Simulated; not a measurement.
**Ti_Mg (0) in a 54-atom cell of MgO (Fm-3m)**

Wanted: the geometry of Ti_Mg at charge 0 in MgO (Fm-3m), and the states that it brings. We take a cell of 54 host atoms with 1 Mg taken out and 1 Ti put in.

Main program and level: unnamed code; plane-wave PAW DFT, r2SCAN; relaxation and single points of a defect supercell.

**1. The structure**

The cell holds 54 atoms: 26 Mg, 27 O and 1 Ti. Its edges and angles: a = 8.925 Å, b = 8.925 Å, c = 8.925 Å, α = 60.0°, β = 60.0°, γ = 60.0°. It derives from MgO (space group Fm-3m). Nearest the centre at fractional (0.667, 0.667, 0.333): Ti51 at 0.00 Å, O28 at 2.10 Å, O44 at 2.10 Å, O32 at 2.10 Å, O34 at 2.10 Å, O46 at 2.10 Å, O50 at 2.10 Å, Mg9 at 2.98 Å.

Screening for the image-charge correction: ε∞ = 3.24, ε0 = 10.37, from a response run on this crystal (DFPT, PBEsol) at that run's own cell.

The cell's shortest repeat is 8.9 Å.

The total moment is held at 2 μB.

**2. Geometry, r2SCAN**

Random displacements of about 0.05 Å break the site symmetry at the start, so that the relaxation can reach a distorted minimum if there is one. Forces are taken at one point at (¼, ¼, ¼). The moment is locked at 2 μB to get this spin state; other moments, where tried, are runs of their own.

q0_M2.relax/input.yaml reads:

```yaml
crystal:
  lattice:
    - [0.0, 6.31124291, 6.31124291]
    - [6.31124291, 0.0, 6.31124291]
    - [6.31124291, 6.31124291, 0.0]
  atoms:
    - { symbol: Mg, position: [0.0, 0.0, 0.0] }
    - { symbol: O, position: [0.16666667, 0.16666667, 0.16666667] }
    - { symbol: Mg, position: [0.0, 0.0, 0.33333333] }
    - { symbol: O, position: [0.16666667, 0.16666667, 0.5] }
    - { symbol: Mg, position: [0.0, 0.0, 0.66666667] }
    - { symbol: O, position: [0.16666667, 0.16666667, 0.83333333] }
    - { symbol: Mg, position: [0.0, 0.33333333, 0.0] }
    - { symbol: O, position: [0.16666667, 0.5, 0.16666667] }
    - { symbol: Mg, position: [0.0, 0.33333333, 0.33333333] }
    - { symbol: O, position: [0.16666667, 0.5, 0.5] }
    - { symbol: Mg, position: [0.0, 0.33333333, 0.66666667] }
    - { symbol: O, position: [0.16666667, 0.5, 0.83333333] }
    - { symbol: Mg, position: [0.0, 0.66666667, 0.0] }
    - { symbol: O, position: [0.16666667, 0.83333333, 0.16666667] }
    - { symbol: Mg, position: [0.0, 0.66666667, 0.33333333] }
    - { symbol: O, position: [0.16666667, 0.83333333, 0.5] }
    - { symbol: Mg, position: [0.0, 0.66666667, 0.66666667] }
    - { symbol: O, position: [0.16666667, 0.83333333, 0.83333333] }
    - { symbol: Mg, position: [0.33333333, 0.0, 0.0] }
    - { symbol: O, position: [0.5, 0.16666667, 0.16666667] }
    - { symbol: Mg, position: [0.33333333, 0.0, 0.33333333] }
    - { symbol: O, position: [0.5, 0.16666667, 0.5] }
    - { symbol: Mg, position: [0.33333333, 0.0, 0.66666667] }
    - { symbol: O, position: [0.5, 0.16666667, 0.83333333] }
    - { symbol: Mg, position: [0.33333333, 0.33333333, 0.0] }
    - { symbol: O, position: [0.5, 0.5, 0.16666667] }
    - { symbol: Mg, position: [0.33333333, 0.33333333, 0.33333333] }
    - { symbol: O, position: [0.5, 0.5, 0.5] }
    - { symbol: Mg, position: [0.33333333, 0.33333333, 0.66666667] }
    - { symbol: O, position: [0.5, 0.5, 0.83333333] }
    - { symbol: Mg, position: [0.33333333, 0.66666667, 0.0] }
    - { symbol: O, position: [0.5, 0.83333333, 0.16666667] }
    - { symbol: Mg, position: [0.33333333, 0.66666667, 0.33333333] }
    - { symbol: O, position: [0.5, 0.83333333, 0.5] }
    - { symbol: Mg, position: [0.33333333, 0.66666667, 0.66666667] }
    - { symbol: O, position: [0.5, 0.83333333, 0.83333333] }
    - { symbol: Mg, position: [0.66666667, 0.0, 0.0] }
    - { symbol: O, position: [0.83333333, 0.16666667, 0.16666667] }
    - { symbol: Mg, position: [0.66666667, 0.0, 0.33333333] }
    - { symbol: O, position: [0.83333333, 0.16666667, 0.5] }
    - { symbol: Mg, position: [0.66666667, 0.0, 0.66666667] }
    - { symbol: O, position: [0.83333333, 0.16666667, 0.83333333] }
    - { symbol: Mg, position: [0.66666667, 0.33333333, 0.0] }
    - { symbol: O, position: [0.83333333, 0.5, 0.16666667] }
    - { symbol: Mg, position: [0.66666667, 0.33333333, 0.33333333] }
    - { symbol: O, position: [0.83333333, 0.5, 0.5] }
    - { symbol: Mg, position: [0.66666667, 0.33333333, 0.66666667] }
    - { symbol: O, position: [0.83333333, 0.5, 0.83333333] }
    - { symbol: Mg, position: [0.66666667, 0.66666667, 0.0] }
    - { symbol: O, position: [0.83333333, 0.83333333, 0.16666667] }
    - { symbol: Ti, position: [0.66666667, 0.66666667, 0.33333333], spin: 2.0 }
    - { symbol: O, position: [0.83333333, 0.83333333, 0.5] }
    - { symbol: Mg, position: [0.66666667, 0.66666667, 0.66666667] }
    - { symbol: O, position: [0.83333333, 0.83333333, 0.83333333] }
  host:
    repeats: [3, 3, 3]
    atoms:
      - { symbol: Mg, position: [0.0, 0.0, 0.0] }
      - { symbol: O, position: [0.5, 0.5, 0.5] }
basis:
  ecutwfc: 500
  xc_grid: 2
hamiltonian:
  xc: r2scan
  pseudopotentials: { kind: paw, paw: { folder: soft_1 } }
kpoints:
  mp_grid: { grid: [1, 1, 1], shift: [0.25, 0.25, 0.25] }
magnetization:
  spin_polarized: true
  initial_magnetization: 2
  spin_locking: { lock_magnetization: hard }
scf:
  occupations: { method: fixed }
  max_iter: 80
output:
  forces: true
  charged_corrections:
    epsilon: 3.24
    static_epsilon: 10.37
    defect_position: [0.666667, 0.666667, 0.333333]
relax:
  f_tol: 0.02
  max_steps: 80
  random_displacement: { amplitude: 0.05, seed: 247 }
checkpoint:
  write: "../q0_M2.relax.run"
  compress: false
  write_wavefunctions: true
  write_every: 100000
```

Launch:

```console
$ dft run input.yaml --threads 4 --pin off --max-ram 15073MiB --backend cpu --events-out ev --progress --plain --runs-dir out
```

Numbers of over 12 decimals in the logs are rounded to 6 here.

What it wrote:

```text
[... repeated set-up lines and file paths are left out, and long positions are rounded to six places ...]
Warning: This run holds its total moment fixed (magnetization.spin_locking.lock_magnetization: hard) and mixes its density by anderson or broyden (scf.mixing.algorithm, typed or taken by auto). [...]
Engine: dft, x86_64-unknown-linux-gnu
Pseudopotentials: kind: paw
Pseudopotential: Mg, paw, valence charge 10, recommended cutoff 500 eV (meta_gga), soft_1/Mg.paw
Pseudopotential: O, paw, valence charge 6, recommended cutoff 500 eV (meta_gga), soft_1/O.paw
Pseudopotential: Ti, paw, valence charge 12, recommended cutoff 500 eV (meta_gga), soft_1/Ti.paw
Functional definition: r2SCAN
  parameter k0 = 0.174
  parameter k1 = 0.065
  parameter a1 = 4.9479
  exchange = r2scan_x(k0 = k0, k1 = k1, a1 = a1)
  correlation = r2scan_c
Crystal: 54 atoms, lattice volume = 502.776 Å³
Basis set: ecut = 500 eV, 12675 PW (Γ), exchange–correlation on 144×144×144 points (8 copies of the dense FFT grid, shifted against one another)
Bands: 272, of which v1, the nominal top of the filled ones, is band 217 counted from 1 (216 counted from 0)
Symmetry: 1 space group operations
k-points: 1
Non-local potential: Mg, projectors of the file, l = 0: 3, l = 1: 2, l = 2: 1
Non-local potential: O, projectors of the file, l = 0: 2, l = 1: 2, l = 2: 1
Non-local potential: Ti, projectors of the file, l = 0: 3, l = 1: 2, l = 2: 3, l = 3: 1
PAW form: soft (Blöchl's): semilocal exchange-correlation on the pseudo side does not see the compensation charge
PAW frozen core: Mg, regenerated for the run's functional (the file was generated under x = pbe(κ = 0.804, μ = 0.219515), c = pbe(β = 0.066725))
PAW frozen core: O, regenerated for the run's functional (the file was generated under x = pbe(κ = 0.804, μ = 0.219515), c = pbe(β = 0.066725))
PAW frozen core: Ti, regenerated for the run's functional (the file was generated under x = pbe(κ = 0.804, μ = 0.219515), c = pbe(β = 0.066725))
PAW one-centre angular grid: Mg, 302 points (default); XC on 224 Gauss nodes
PAW one-centre angular grid: O, 302 points (default); XC on 160 Gauss nodes
PAW one-centre angular grid: Ti, 590 points (default); XC on 160 Gauss nodes
Initial density: superposition of atomic densities (chi_scale 0.1, normalization cell, long waves kept (reshape's long-wave potential 0.04 eV rms))
Starting moments: Σ|m| = 2 μB on 1 of 54 sites
Initial wavefunctions: pseudopotential atomic-orbital guess
Functional: x = r2scan, c = r2scan; τ floored in thin density (d = 2e-4 eV/Å³)
SCF iter   1: F=—  HF=-68018.093372 eV  |F-HF|=—  |Δ(HF+E_count)|=         —  Δρ=4.30e-2 (↑4.30e-2 ↓4.21e-2)  dr2=2.29e1  dr2_τ=5.09e-1  dr2_m=3.36e-1  M=2.000 μB ∫|m|=2.234 μB  β_m=1.20  ethr=3.10e-3  ⟨swp⟩=5.0  Hψ=1536  notcnv=0  defer=102
preconditioner: auto → Resta (q_TF=auto, 2.662 Å⁻¹)  ε∞=3.2  [insulator: Δε(μ)=0.060 eV  Ē_g=16.560 eV  n_scr=168 (ndim 8)  ℏωp=24.5 eV  f_vac=0.000  ε∞_Penn≈3.2]
spin=Collinear: Resta preconditioning applied to the charge; magnetization (m = ρ↑ − ρ↓) channel mixes plain (no charge-response kernel on spin).
SCF iter   2: F=—  HF=-68023.516661 eV  |F-HF|=—  |Δ(HF+E_count)|=    5.42e0  Δρ=2.87e-2 (↑2.79e-2 ↓2.87e-2)  dr2=9.81e0  dr2_τ=9.23e-2  dr2_m=2.98e-2  M=2.000 μB ∫|m|=2.156 μB  β_m=1.20  ethr=3.10e-3  ⟨swp⟩=3.5  Hψ=978  notcnv=0  defer=106  κ⁻¹=1.0e0(r=1)
SCF iter   3: F=—  HF=-68026.945607 eV  |F-HF|=—  |Δ(HF+E_count)|=    3.43e0  Δρ=1.38e-2 (↑1.36e-2 ↓1.38e-2)  dr2=2.36e0  dr2_τ=3.69e-2  dr2_m=5.87e-3  M=2.000 μB ∫|m|=2.096 μB  β_m=1.20  ethr=2.26e-3  ⟨swp⟩=3.5  Hψ=930  notcnv=0  defer=104  κ⁻¹=1.3e-1(r=2)
SCF iter   4: F=—  HF=-68028.659251 eV  |F-HF|=—  |Δ(HF+E_count)|=    1.71e0  Δρ=4.89e-3 (↑4.89e-3 ↓4.76e-3)  dr2=2.59e-1  dr2_τ=5.86e-3  dr2_m=7.15e-4  M=2.000 μB ∫|m|=2.103 μB  β_m=1.20  ethr=5.43e-4  ⟨swp⟩=3.0  Hψ=973  notcnv=0  defer=106  κ⁻¹=1.7e-2(r=3)
SCF iter   5: F=—  HF=-68028.830911 eV  |F-HF|=—  |Δ(HF+E_count)|=   1.72e-1  Δρ=2.43e-3 (↑2.37e-3 ↓2.43e-3)  dr2=4.98e-2  dr2_τ=1.11e-3  dr2_m=4.66e-4  M=2.000 μB ∫|m|=2.099 μB  β_m=1.20  ethr=5.96e-5  ⟨swp⟩=3.5  Hψ=753  notcnv=0  defer=106  κ⁻¹=3.5e-3(r=4)
SCF iter   6: F=—  HF=-68028.858591 eV  |F-HF|=—  |Δ(HF+E_count)|=   2.77e-2  Δρ=9.85e-4 (↑9.38e-4 ↓9.85e-4)  dr2=7.82e-3  dr2_τ=1.53e-4  dr2_m=1.70e-4  M=2.000 μB ∫|m|=2.095 μB  β_m=1.20  ethr=1.15e-5  ⟨swp⟩=4.0  Hψ=957  notcnv=0  defer=106  κ⁻¹=5.3e-4(r=5)
SCF iter   7: F=—  HF=-68028.865817 eV  |F-HF|=—  |Δ(HF+E_count)|=   7.23e-3  Δρ=4.95e-4 (↑4.95e-4 ↓4.20e-4)  dr2=1.58e-3  dr2_τ=3.36e-5  dr2_m=2.79e-5  M=2.000 μB ∫|m|=2.094 μB  β_m=1.20  ethr=1.80e-6  ⟨swp⟩=2.5  Hψ=881  notcnv=0  defer=106  κ⁻¹=1.2e-4(r=6)
SCF iter   8: F=—  HF=-68028.868590 eV  |F-HF|=—  |Δ(HF+E_count)|=   2.77e-3  Δρ=3.69e-4 (↑3.69e-4 ↓2.56e-4)  dr2=6.91e-4  dr2_τ=1.21e-5  dr2_m=2.10e-5  M=2.000 μB ∫|m|=2.094 μB  β_m=1.20  ethr=3.65e-7  ⟨swp⟩=2.0  Hψ=829  notcnv=0  defer=106  κ⁻¹=1.3e-5(r=7)
SCF iter   9: F=—  HF=-68028.869547 eV  |F-HF|=—  |Δ(HF+E_count)|=   9.56e-4  Δρ=3.22e-4 (↑3.22e-4 ↓2.03e-4)  dr2=4.98e-4  dr2_τ=5.00e-6  dr2_m=1.82e-5  M=2.000 μB ∫|m|=2.093 μB  β_m=1.20  ethr=1.59e-7  ⟨swp⟩=2.5  Hψ=831  notcnv=0  defer=106  κ⁻¹=1.4e-6(r=8)
SCF iter  10: F=—  HF=-68028.870078 eV  |F-HF|=—  |Δ(HF+E_count)|=   5.32e-4  Δρ=3.00e-4 (↑3.00e-4 ↓1.86e-4)  dr2=4.29e-4  dr2_τ=3.71e-6  dr2_m=1.58e-5  M=2.000 μB ∫|m|=2.092 μB  β_m=1.20  ethr=1.15e-7  ⟨swp⟩=2.5  Hψ=831  notcnv=0  defer=106  κ⁻¹=9.3e-7(r=8)
SCF iter  11: F=—  HF=-68028.870620 eV  |F-HF|=—  |Δ(HF+E_count)|=   5.42e-4  Δρ=2.76e-4 (↑2.76e-4 ↓1.75e-4)  dr2=3.76e-4  dr2_τ=3.41e-6  dr2_m=1.26e-5  M=2.000 μB ∫|m|=2.091 μB  β_m=1.20  ethr=9.89e-8  ⟨swp⟩=2.5  Hψ=831  notcnv=0  defer=106  κ⁻¹=1.9e-6(r=8)
SCF iter  12: F=—  HF=-68028.871729 eV  |F-HF|=—  |Δ(HF+E_count)|=   1.11e-3  Δρ=2.20e-4 (↑2.20e-4 ↓1.41e-4)  dr2=2.52e-4  dr2_τ=2.46e-6  dr2_m=9.09e-6  M=2.000 μB ∫|m|=2.089 μB  β_m=1.20  ethr=8.66e-8  ⟨swp⟩=3.5  Hψ=1216  notcnv=0  defer=106  κ⁻¹=1.1e-5(r=8)
SCF iter  13: F=—  HF=-68028.872030 eV  |F-HF|=—  |Δ(HF+E_count)|=   3.01e-4  Δρ=1.78e-4 (↑1.78e-4 ↓1.26e-4)  dr2=1.79e-4  dr2_τ=1.51e-6  dr2_m=5.09e-6  M=2.000 μB ∫|m|=2.088 μB  β_m=1.20  ethr=5.80e-8  ⟨swp⟩=2.5  Hψ=831  notcnv=0  defer=106  κ⁻¹=4.9e-5(r=8)
SCF iter  14: F=—  HF=-68028.872431 eV  |F-HF|=—  |Δ(HF+E_count)|=   4.01e-4  Δρ=1.77e-4 (↑1.77e-4 ↓8.62e-5)  dr2=1.26e-4  dr2_τ=1.47e-6  dr2_m=1.40e-5  M=2.000 μB ∫|m|=2.086 μB  β_m=1.20  ethr=4.13e-8  ⟨swp⟩=3.5  Hψ=1264  notcnv=0  defer=106  κ⁻¹=3.7e-4(r=8)
[...]
SCF iter   3: F=—  HF=-68029.827257 eV  |F-HF|=—  |Δ(HF+E_count)|=   3.78e-5  Δρ=1.32e-4 (↑1.32e-4 ↓8.91e-5)  dr2=9.89e-5  dr2_τ=1.85e-6  dr2_m=3.31e-6  M=2.000 μB ∫|m|=2.083 μB  β_m=1.20  ethr=3.91e-8  ⟨swp⟩=2.0  Hψ=717  notcnv=0  defer=101  κ⁻¹=2.8e-2(r=2)
SCF iter   4: F=—  HF=-68029.827910 eV  |F-HF|=—  |Δ(HF+E_count)|=   6.53e-4  Δρ=1.18e-4 (↑1.18e-4 ↓7.98e-5)  dr2=7.21e-5  dr2_τ=7.79e-7  dr2_m=1.88e-6  M=2.000 μB ∫|m|=2.083 μB  β_m=1.20  ethr=2.28e-8  ⟨swp⟩=2.0  Hψ=809  notcnv=0  defer=101  κ⁻¹=6.5e-4(r=3)
SCF iter   5: F=—  HF=-68029.828013 eV  |F-HF|=—  |Δ(HF+E_count)|=   1.03e-4  Δρ=6.54e-5 (↑6.54e-5 ↓3.93e-5)  dr2=2.19e-5  dr2_τ=2.42e-7  dr2_m=1.25e-6  M=2.000 μB ∫|m|=2.083 μB  β_m=1.20  ethr=1.66e-8  ⟨swp⟩=2.5  Hψ=830  notcnv=0  defer=105  κ⁻¹=2.0e-4(r=4)
SCF iter   6: F=—  HF=-68029.828049 eV  |F-HF|=—  |Δ(HF+E_count)|=   3.55e-5  Δρ=4.16e-5 (↑4.16e-5 ↓2.40e-5)  dr2=8.80e-6  dr2_τ=1.45e-7  dr2_m=6.74e-7  M=2.000 μB ∫|m|=2.083 μB  β_m=1.20  ethr=5.04e-9  ⟨swp⟩=2.5  Hψ=827  notcnv=0  defer=105  κ⁻¹=2.0e-4(r=5)
SCF iter   7: F=—  HF=-68029.828072 eV  |F-HF|=—  |Δ(HF+E_count)|=   2.37e-5  Δρ=2.44e-5 (↑2.44e-5 ↓1.58e-5)  dr2=3.12e-6  dr2_τ=6.74e-8  dr2_m=2.85e-7  M=2.000 μB ∫|m|=2.083 μB  β_m=1.20  ethr=2.03e-9  ⟨swp⟩=3.0  Hψ=1019  notcnv=0  defer=105  κ⁻¹=1.8e-4(r=6)
SCF iter   8: F=—  HF=-68029.828083 eV  |F-HF|=—  |Δ(HF+E_count)|=   1.02e-5  Δρ=1.34e-5 (↑1.34e-5 ↓9.94e-6)  dr2=1.13e-6  dr2_τ=2.19e-8  dr2_m=5.50e-8  M=2.000 μB ∫|m|=2.083 μB  β_m=1.20  ethr=7.19e-10  ⟨swp⟩=3.0  Hψ=1166  notcnv=0  defer=105  κ⁻¹=1.3e-4(r=7)
SCF iter   9: F=—  HF=-68029.828085 eV  |F-HF|=—  |Δ(HF+E_count)|=   1.99e-6  Δρ=5.85e-6 (↑5.85e-6 ↓5.49e-6)  dr2=2.45e-7  dr2_τ=6.98e-9  dr2_m=7.20e-9  M=2.000 μB ∫|m|=2.083 μB  β_m=1.20  ethr=2.60e-10  ⟨swp⟩=3.5  Hψ=1167  notcnv=0  defer=106  κ⁻¹=2.9e-5(r=8)
SCF iter  10: F=—  HF=-68029.828085 eV  |F-HF|=—  |Δ(HF+E_count)|=   2.79e-7  Δρ=3.07e-6 (↑3.07e-6 ↓2.67e-6)  dr2=6.03e-8  dr2_τ=1.79e-9  dr2_m=6.27e-9  M=2.000 μB ∫|m|=2.083 μB  β_m=1.20  ethr=2.30e-11  ⟨swp⟩=2.5  Hψ=1719  notcnv=0  κ⁻¹=3.9e-4(r=8)
SCF iter  11: F=-68029.828085 eV  HF=-68029.828085 eV  |F-HF|=1.29e-8  |Δ(HF+E_count)|=   1.53e-7  Δρ=1.89e-6 (↑1.89e-6 ↓1.44e-6)  dr2=2.27e-8  dr2_τ=2.70e-10  dr2_m=6.59e-10  M=2.000 μB ∫|m|=2.083 μB  ethr=1.39e-11  ⟨swp⟩=4.0  Hψ=1502  notcnv=0
SCF 6 converged in 11 iterations: F = -68029.828085 eV  dr2 = 2.27e-8
relax step   6: F+E_penalty+E_count = -68029.82808506 eV  Δ(F+E_penalty+E_count) = -1.904e-4 eV  max|allowed force component| = 1.790e-2 eV/Å  Δτ_max = 0.0048 Å  (11 SCF iters, accepted)
NSCF: frozen V_eff on 1 k-points
the band table was solved once a step of the walk had ended and its energy, with any forces and stress, was formed, with the checks that follow a solve (2261 applications of the Hamiltonian). They found nothing against the state; [...]
iter 1 solved again at ethr=5.25e-12 eV; its pass at ethr=3.10e-3 eV (dr2=2.28e-8 eV) is discarded
SCF iter   1: F=—  HF=-68029.828085 eV  |F-HF|=—  |Δ(HF+E_count)|=         —  Δρ=1.89e-6 (↑1.89e-6 ↓1.44e-6)  dr2=2.27e-8  dr2_τ=2.70e-10  dr2_m=6.57e-10  M=2.000 μB ∫|m|=2.083 μB  β_m=1.20  ethr=5.25e-12  ⟨swp⟩=1.0  Hψ=1510  notcnv=0
SCF iter   2: F=-68029.828085 eV  HF=-68029.828085 eV  |F-HF|=9.17e-9  |Δ(HF+E_count)|=   7.67e-9  Δρ=1.67e-6 (↑1.67e-6 ↓1.21e-6)  dr2=1.75e-8  dr2_τ=1.59e-10  dr2_m=3.94e-10  M=2.000 μB ∫|m|=2.083 μB  ethr=5.23e-12  ⟨swp⟩=3.0  Hψ=1180  notcnv=0
SCF 7 converged in 2 iterations: F = -68029.828085 eV  dr2 = 1.75e-8
NSCF: frozen V_eff on 1 k-points
the band table was solved once a step of the walk had ended and its energy, with any forces and stress, was formed, with the checks that follow a solve (1584 applications of the Hamiltonian). They found nothing against the state; [...]
SCF converged after 2 iterations
Stability not checked: this state was not tested for a lower state beside it, because the mixer in use, unlike msr1, does not test its closes by its own steps (another_mixer; see scf.mixing.algorithm and scf.lower_state_search)
Magnetization: 2.0000 μB (218.0000 up, 216.0000 down)
Absolute magnetization: 2.0854 μB (∫|ρ↑−ρ↓|, with the PAW one-centre terms)
Spin contamination: 0.0039 ħ² per cell (⟨S²⟩ above its minimum at these occupations)
Per-site moments (μB) at R_I (Å): [(8.869015532152289e-5, 0.849179), (8.288792832510008e-5, 0.866137), (1.6423069195126363e-5, 0.867115), [... 51 left out ...]
Free energy (F): -68029.828085 eV
Harris-Foulkes:  -68029.828085 eV  (|F-HF|=9.17e-9)
Internal energy: -68029.828085 eV  (E = F + TS)
E sigma→0 (E₀):  -68029.828085 eV
Fermi energy:    12.580383 (↑ 12.580383, ↓ 7.844284) eV
--- Per-component energies (eV) ---
  E_band       = -8228.709996
  E_kinetic    = 6821.143347
  E_local      = -45000.726362  (includes V_loc(G=0)·N_el)
  E_nonlocal   = 6531.220554
  E_hartree    = 15020.153230
  E_xc         = -2752.386507
  E_vxc        = -3963.172089  (∫ρ·V_xc dr)
  E_paw        = -13418.966685  (= ΣΔE_a)
  E_vpaw       = -2910.259576  (= ΣTr[D̂ρ^β])
  E_aug_tail   = 0.007702  (compensation charges beyond the density's cutoff)
  E_vtau       = 252.769873  (kinetic-family band-sum trace: ∫τ·v_τ [+ j·A + Jᵃ·Aᵃ] dr)
  E_ewald      = -35228.476087
  E_core_change = -1.797277  (= ΣΔE_core)
  E_smearing   = -0.000000  (= −TS)
  E_closure    = 0.000000  (closes the sum)
  Σ components = -68029.828085   (vs F -68029.828085, Δ=0.00e0)
--- Forces (eV/Å), atoms counted from 1 ---
  atom   1  Mg    -0.00411963     0.00420183    -0.00052806
  atom   2  O     -0.00027919    -0.00072897    -0.00083567
  [... 25 atoms left out ...]
  atom  28  O     -0.00916144     0.00729332    -0.00545596
  [... 3 atoms left out ...]
  atom  32  O     -0.00155947    -0.00276830     0.00803002
  [... 1 atom left out ...]
  atom  34  O     -0.00590919     0.00309943     0.00990844
  atom  35  Mg    -0.00144420    -0.01263979     0.00247347
  [... 8 atoms left out ...]
  atom  44  O      0.00666636    -0.00365117    -0.01056088
  [... 1 atom left out ...]
  atom  46  O      0.00246806     0.00179682    -0.00882499
  atom  47  Mg     0.00615865    -0.00003395    -0.00404282
  [... 2 atoms left out ...]
  atom  50  O      0.00995696    -0.00796258     0.00401675
  atom  51  Ti     0.00024036    -0.00047075    -0.00066817
  [... 1 atom left out ...]
  atom  53  Mg     0.00711906     0.00256389    -0.00204808
  [... 1 atom left out ...]
  max |Σ_I F_I| component: 3.37e-2 eV/Å
--- Band table (eV) ---
  k-point 0 ↑: bands = ["-67.0546", "-67.0529", "-67.0506", "-67.0499", [... 264 left out ...] "21.3463", "21.3918", "21.5851", "21.5906"]
  k-point 0 ↓: bands = ["-67.0547", "-67.0529", "-67.0507", "-67.0499", [... 264 left out ...] "21.3765", "21.4373", "21.6683", "21.6984"]
--- Relaxed structure (6 steps of the walk, 6 accepted, 0 SCFs on fresh bases) ---
  F+E_penalty+E_count = -68029.82808506 eV   max|allowed force component| = 1.790e-2 eV/Å
  atoms:
    - { symbol: Mg, position: [-0.000270, 0.000657, -0.000111] }
    - { symbol: O, position: [0.165855, 0.166718, 0.167098] }
    [... 25 atoms left out ...]
    - { symbol: O, position: [0.495017, 0.496109, 0.504265] }
    [... 3 atoms left out ...]
    - { symbol: O, position: [0.494947, 0.837317, 0.162934] }
    [... 1 atom left out ...]
    - { symbol: O, position: [0.495211, 0.837588, 0.504687] }
    - { symbol: Mg, position: [0.331838, 0.666737, 0.667908] }
    [... 8 atoms left out ...]
    - { symbol: O, position: [0.836556, 0.495944, 0.162840] }
    [... 1 atom left out ...]
    - { symbol: O, position: [0.836826, 0.496211, 0.504607] }
    - { symbol: Mg, position: [0.665946, 0.332825, 0.667662] }
    [... 2 atoms left out ...]
    - { symbol: O, position: [0.836760, 0.837444, 0.163253] }
    - { symbol: Ti, position: [0.665880, 0.666769, 0.333771] }
    [... 1 atom left out ...]
    - { symbol: Mg, position: [0.665511, 0.666360, 0.668698] }
    [... 1 atom left out ...]
```

Elapsed: 5.2 min, on 4 threads of Intel Xeon Platinum 8259CL at 2.50GHz (Skylake/Cascade Lake), shared host; peak memory 2.5 GiB; 20 min of CPU time.

(Part 1 of 2 ends here.)

[Logs are printed without paths, hosts, clocks, repeated set-up lines and the standing remarks that a program may print on its own settings, such as how far it seeks lower states.]

[Hosts, paths, dates, database ids (printed as entryN), source tags and the programs' standing remarks are cut or masked in the printed files.]

[A defect's name tells the site on which it was built; relaxed atoms can leave that site.]

[For some hosts the program warned that the k-mesh of the response run may be too coarse for force constants and the static dielectric constant; such warnings are not shown here.]
